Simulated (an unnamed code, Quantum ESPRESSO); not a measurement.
**HoS (Fm-3m): what goes wrong in a phonon run**

Wanted: the program's answer to mistakes in the inputs for HoS (Fm-3m).

Program: Quantum ESPRESSO 7.5. Level of theory: DFT PBEsol, scalar-relativistic, plane waves, PseudoDojo norm-conserving, 4f in core pseudopotentials. Results are calculated unless marked as measured.

### Step 1. Starting point

Symmetry: Fm-3m, No. 225, cubic system. Conventional cell: a = 5.401 Å, b = 5.401 Å, c = 5.401 Å, α = 90.00°, β = 90.00°, γ = 90.00°. Nearest to Ho lie 6 S at 2.70 Å. Nearest to S lie 6 Ho at 2.70 Å. Farther neighbours and most contacts between anions are not listed.

### Step 2. Ground state

The response is built on this ground state, so it is converged far tighter than an energy would need. Occupations are smeared.

scf.in

```
&control
   calculation = 'scf'
   prefix = 'x'
   outdir = './tmp'
   pseudo_dir = './pseudo'
   tprnfor = .true.
   tstress = .true.
/
&system
   ibrav = 0
   nat = 2
   ntyp = 2
   ecutwfc = 42.0
   input_dft = 'pbesol'
   occupations = 'smearing'
   smearing = 'mv'
   degauss = 0.02
/
&electrons
   conv_thr = 1.0d-12
   mixing_beta = 0.7
   electron_maxstep = 100
/
ATOMIC_SPECIES
 Ho    164.9303  Ho.upf
 S      32.0600  S.upf
CELL_PARAMETERS angstrom
    -2.700709202    0.000000000    2.700709202
     0.000000000    2.700709202    2.700709202
    -2.700709202    2.700709202    0.000000000
ATOMIC_POSITIONS crystal
 Ho     0.000000000   0.000000000   0.000000000
 S      0.500000000   0.500000000   0.500000000
K_POINTS automatic
 12 12 12 0 0 0
```

Run with:

```console
> OMP_NUM_THREADS=1 mpirun -n 4 pw.x -nk 4 -in scf.in > scf.out
```

What it wrote:

```text
[banners, grids, parts of the stress and lines that vanish by symmetry left out]
Program PWSCF v.7.5
     IMPORTANT: XC functional enforced from input :
     Exchange-correlation= PBESOL
                           (   1   4  10   8   0   0   0)
[...]
kinetic-energy cutoff     =      42.0000  Ry
     charge density cutoff     =     168.0000  Ry
     scf convergence threshold =      1.0E-12
[...]
Exchange-correlation= PBESOL
                           (   1   4  10   8   0   0   0)
[...]
48 Sym. Ops., with inversion, found
[...]
number of k points=    72  Marzari-Vanderbilt smearing, width (Ry)=  0.0200
[...]
End of self-consistent calculation
[...]
the Fermi energy is    13.1676 ev
!    total energy              =    -110.44221997 Ry
[...]
convergence has been achieved in  12 iterations
[...]
atom    1 type  1   force =    -0.00000000   -0.00000000   -0.00000000
     atom    2 type  2   force =     0.00000000   -0.00000000   -0.00000000
     Total force =     0.000000     Total SCF correction =     0.000000
[...]
total   stress  (Ry/bohr**3)                   (kbar)     P=       -1.94
[...]
XML data file, charge density, pseudopotentials, collected wavefunctions

   JOB DONE.
```

Elapsed: 6 s, on 4 MPI ranks of Arm Neoverse V2, shared host.

Read from the output:

```yaml
volume_per_atom: 19.70 Å³
pressure: -0.1940 GPa
gap_on_the_k_mesh: 0 eV
```

The cell stands at -0.19 GPa, close enough for phonons.

### Step 3. Linear response at Γ

At q = 0 one unit cell holds all displacements; symmetry groups them into irreducible representations that are solved one by one. With smeared occupations no response to a homogeneous field can be asked.

ph.in

```
phonons
&inputph
   prefix = 'x'
   outdir = './tmp'
   fildyn = 'g.dyn'
   tr2_ph = 1.0d-18
   alpha_mix(1) = 0.4
   nmix_ph = 8
/
0.000000000 0.000000000 0.000000000
```

Run with:

```console
> OMP_NUM_THREADS=1 mpirun -n 4 ph.x -nk 4 -in ph.in > ph.out
```

What it wrote:

```text
[banners, grids, parts of the stress and lines that vanish by symmetry left out]
[banner, memory and clock lines left out]
Program PHONON v.7.5

     ./tmp/x.save/

     IMPORTANT: XC functional enforced from input :
     Exchange-correlation= PBESOL
                           (   1   4  10   8   0   0   0)
     Any further DFT definition will be discarded
     Please, verify this is what you really want

     G-vector sticks info

     Reading collected, re-writing distributed wavefunctions in ./tmp/

     Number and degeneracy of irreps per q-point
       N         xq(1)         xq(2)         xq(3)   N irreps
       1   0.000000000   0.000000000   0.000000000       2
        3   3

     Calculation of q =    0.0000000   0.0000000   0.0000000

Possibly too few bands at point    1   0.00000   0.00000   0.00000

     phonons

     bravais-lattice index     =            0
     lattice parameter (alat)  =       7.2176  a.u.
     unit-cell volume          =     265.8643 (a.u.)^3
     number of atoms/cell      =            2
     number of atomic types    =            2
     kinetic-energy cut-off    =      42.0000  Ry
     charge density cut-off    =     168.0000  Ry
     convergence threshold     =      1.0E-18
     beta                      =       0.4000
     number of iterations used =            8
     Exchange-correlation= PBESOL
                           (   1   4  10   8   0   0   0)

     celldm(1)=    7.21758  celldm(2)=    0.00000  celldm(3)=    0.00000
     celldm(4)=    0.00000  celldm(5)=    0.00000  celldm(6)=    0.00000

     crystal axes: (cart. coord. in units of alat)
               a(1) = ( -0.7071  0.0000  0.7071 )
               a(2) = (  0.0000  0.7071  0.7071 )
               a(3) = ( -0.7071  0.7071  0.0000 )

     reciprocal axes: (cart. coord. in units 2 pi/alat)
               b(1) = ( -0.7071 -0.7071  0.7071 )
               b(2) = (  0.7071  0.7071  0.7071 )
               b(3) = ( -0.7071  0.7071 -0.7071 )

     Atoms inside the unit cell:

     Cartesian axes

     site n.  atom      mass           positions (alat units)
        1  Ho    164.9303   tau(    1) = (    0.00000    0.00000    0.00000  )
        2  S      32.0600   tau(    2) = (   -0.70711    0.70711    0.70711  )

     Computing dynamical matrix for
                    q = (   0.0000000   0.0000000   0.0000000 )

     49 Sym.Ops. (with q -> -q+G )

     G cutoff =  221.6833  (   9841 G-vectors)     FFT grid: ( 30, 30, 30)

     number of k points=    72  Marzari-Vanderbilt smearing, width (Ry)=  0.0200
                       cart. coord. in units 2pi/alat
        k(    1) = (   0.0000000   0.0000000   0.0000000), wk =   0.0011574
        k(    2) = (  -0.0589256   0.0589256  -0.0589256), wk =   0.0092593
        k(    3) = (  -0.1178511   0.1178511  -0.1178511), wk =   0.0092593
        [... further k-points left out ...]

     PseudoPot. # 1 for Ho read from file:
     ./pseudo/Ho.upf
     Pseudo is Norm-conserving + core correction, Zval = 11.0
     Using radial grid of 1866 points,  7 beta functions with:
                l(1) =   0
                l(2) =   0
                l(3) =   1
                l(4) =   1
                l(5) =   2
                l(6) =   2
                l(7) =   3

     PseudoPot. # 2 for S  read from file:
     ./pseudo/S.upf
     Pseudo is Norm-conserving + core correction, Zval =  6.0
     Using radial grid of 1146 points,  6 beta functions with:
                l(1) =   0
                l(2) =   0
                l(3) =   1
                l(4) =   1
                l(5) =   2
                l(6) =   2

     Mode symmetry, O_h (m-3m)  point group:

     Atomic displacements:
     There are    2 irreducible representations

     Representation     1      3 modes -  To be done

     Representation     2      3 modes -  To be done

     Alpha used in Ewald sum =   1.7000

     Representation #   1 modes #   1   2   3

     Self-consistent Calculation
      thresh= 1.000E-02 alpha_mix =  0.400 |ddv_scf|^2 =  4.530E-07
      thresh= 6.731E-05 alpha_mix =  0.400 |ddv_scf|^2 =  2.522E-08
      thresh= 1.588E-05 alpha_mix =  0.400 |ddv_scf|^2 =  1.429E-09
      thresh= 3.780E-06 alpha_mix =  0.400 |ddv_scf|^2 =  1.768E-11
      thresh= 4.205E-07 alpha_mix =  0.400 |ddv_scf|^2 =  5.850E-13
      thresh= 7.648E-08 alpha_mix =  0.400 |ddv_scf|^2 =  1.103E-13
      thresh= 3.320E-08 alpha_mix =  0.400 |ddv_scf|^2 =  4.821E-16
      thresh= 2.196E-09 alpha_mix =  0.400 |ddv_scf|^2 =  2.811E-18
      thresh= 1.677E-10 alpha_mix =  0.400 |ddv_scf|^2 =  4.943E-19

     End of self-consistent calculation

     Convergence has been achieved

     Representation #   2 modes #   4   5   6

     Self-consistent Calculation
      thresh= 1.000E-02 alpha_mix =  0.400 |ddv_scf|^2 =  1.853E-06
      thresh= 1.361E-04 alpha_mix =  0.400 |ddv_scf|^2 =  1.304E-07
      thresh= 3.611E-05 alpha_mix =  0.400 |ddv_scf|^2 =  3.565E-09
      thresh= 5.971E-06 alpha_mix =  0.400 |ddv_scf|^2 =  1.873E-10
      thresh= 1.369E-06 alpha_mix =  0.400 |ddv_scf|^2 =  2.255E-12
      thresh= 1.502E-07 alpha_mix =  0.400 |ddv_scf|^2 =  4.067E-13
      thresh= 6.378E-08 alpha_mix =  0.400 |ddv_scf|^2 =  2.912E-15
      thresh= 5.397E-09 alpha_mix =  0.400 |ddv_scf|^2 =  7.118E-18
      thresh= 2.668E-10 alpha_mix =  0.400 |ddv_scf|^2 =  8.166E-19

     End of self-consistent calculation

     Convergence has been achieved

     Number of q in the star =    1
     List of q in the star:
          1   0.000000000   0.000000000   0.000000000

     Diagonalizing the dynamical matrix

     q = (    0.000000000   0.000000000   0.000000000 )

 **************************************************************************
     freq (    1) =      -0.196322 [THz] =      -6.548612 [cm-1]
     freq (    2) =      -0.196322 [THz] =      -6.548612 [cm-1]
     freq (    3) =      -0.196322 [THz] =      -6.548612 [cm-1]
     freq (    4) =       8.621294 [THz] =     287.575410 [cm-1]
     freq (    5) =       8.621294 [THz] =     287.575410 [cm-1]
     freq (    6) =       8.621294 [THz] =     287.575410 [cm-1]
 **************************************************************************

     Mode symmetry, O_h (m-3m)  point group:

     freq (   1-   3) =         -6.5  [cm-1]   --> T_1u G_15  G_4- I
     freq (   4-   6) =        287.6  [cm-1]   --> T_1u G_15  G_4- I
```

Run time: 51 s. Hardware: 4 MPI ranks.

This step gave:

| Quantity | Value |
| --- | --- |
| largest acoustic frequency at the zone centre before the sum rule | -6.55 cm⁻¹ |
| highest optical zone-centre mode (no LO-TO term) | 287.6 cm⁻¹ |
| lowest optical zone-centre mode | 287.6 cm⁻¹ |

The acoustic modes at Γ come out as far as 6.5 cm⁻¹ from zero, where they should vanish, a small numerical error.

### Step 4. Self-consistent run for the response: a ground state far from converged

A fault is put into the input on purpose.

Changes to scf.in since step 2:

```diff
@@ -19,5 +19,5 @@
 &electrons
-   conv_thr = 1.0d-12
+   conv_thr = 0.001
    mixing_beta = 0.7
-   electron_maxstep = 100
+   electron_maxstep = 60
 /
```

Run with:

```console
> OMP_NUM_THREADS=1 mpirun -n 4 pw.x -nk 4 -in scf.in > scf.out
```

What it wrote:

```text
[banners, grids, parts of the stress and lines that vanish by symmetry left out]
[banner, memory and clock lines left out]
Program PWSCF v.7.5

[...]
Exchange-correlation= PBESOL
                           (   1   4  10   8   0   0   0)
[...]
kinetic-energy cutoff     =      42.0000  Ry
     charge density cutoff     =     168.0000  Ry
     scf convergence threshold =      1.0E-03
[...]
Exchange-correlation= PBESOL
                           (   1   4  10   8   0   0   0)
[...]
48 Sym. Ops., with inversion, found
[...]
number of k points=    72  Marzari-Vanderbilt smearing, width (Ry)=  0.0200
[...]
End of self-consistent calculation
[...]
the Fermi energy is    13.1577 ev
!    total energy              =    -110.44217217 Ry
[...]
convergence has been achieved in   3 iterations
[...]
atom    1 type  1   force =     0.00000000    0.00000000    0.00000000
     atom    2 type  2   force =     0.00000000   -0.00000000   -0.00000000
     Total force =     0.000000     Total SCF correction =     0.000000
[...]
total   stress  (Ry/bohr**3)                   (kbar)     P=        0.82
[...]
XML data file, charge density, pseudopotentials, collected wavefunctions
```

Elapsed: 2.6 s, on 4 MPI ranks.

The run ended normally, but on settings that are not sound.

The fault: a ground state far from converged; the pressure is 0.08200 GPa against -0.1940 GPa in the sound run.

Errors of the wavefunctions pass into the response; the ground state has to be converged as tightly as in the sound run.

### Step 5. Self-consistent run for the response: a wrong count of atoms

A fault is put into the input on purpose.

Changes to scf.in since step 4:

```diff
@@ -10,3 +10,3 @@
    ibrav = 0
-   nat = 2
+   nat = 3
    ntyp = 2
@@ -19,3 +19,3 @@
 &electrons
-   conv_thr = 0.001
+   conv_thr = 1.0d-10
    mixing_beta = 0.7
```

What it wrote:

```text
[banner, memory and clock lines left out]
Program PWSCF v.7.5

 %%%%%%%%%%%%%%%%%%%%%%%%%%%%%%%%%%%%%%%%%%%%%%%%%%%%%%%%%%%%%%%%%%%%%%%%%%%%%%
     Error in routine read_cards (3):
     wrong number of columns in ATOMIC_POSITIONS
 %%%%%%%%%%%%%%%%%%%%%%%%%%%%%%%%%%%%%%%%%%%%%%%%%%%%%%%%%%%%%%%%%%%%%%%%%%%%%%

     stopping ...
[abort message of the MPI launcher left out]
[abort message of the MPI launcher left out]
```

Wall time 0.5 s (4 MPI ranks).

The program refused the input: “Error in routine read_cards (3): wrong number of columns in ATOMIC_POSITIONS”.

The fault: a wrong count of atoms.

The count has to match the list of positions.

### Step 6. Outcome

```yaml
a_ground_state_far_from_converged_pw_x: ran to the end; the pressure is 0.08200 GPa against -0.1940 GPa in the sound run
a_wrong_count_of_atoms_pw_x: refused: Error in routine read_cards (3): wrong number of columns in ATOMIC_POSITIONS
```

In words: An error message ends the chain for a wrong count of atoms. It runs on without an error for a ground state far from converged; there the results, not the exit status, have to be read.

[Host names and launcher messages were left out of these logs when they were recorded.]

[Logs are printed without paths, hosts, clocks, repeated set-up lines and the standing remarks that a program may print on its own settings, such as how far it seeks lower states.]

[Hosts, paths, dates, database ids (printed as entryN), source tags and the programs' standing remarks are cut or masked in the printed files.]
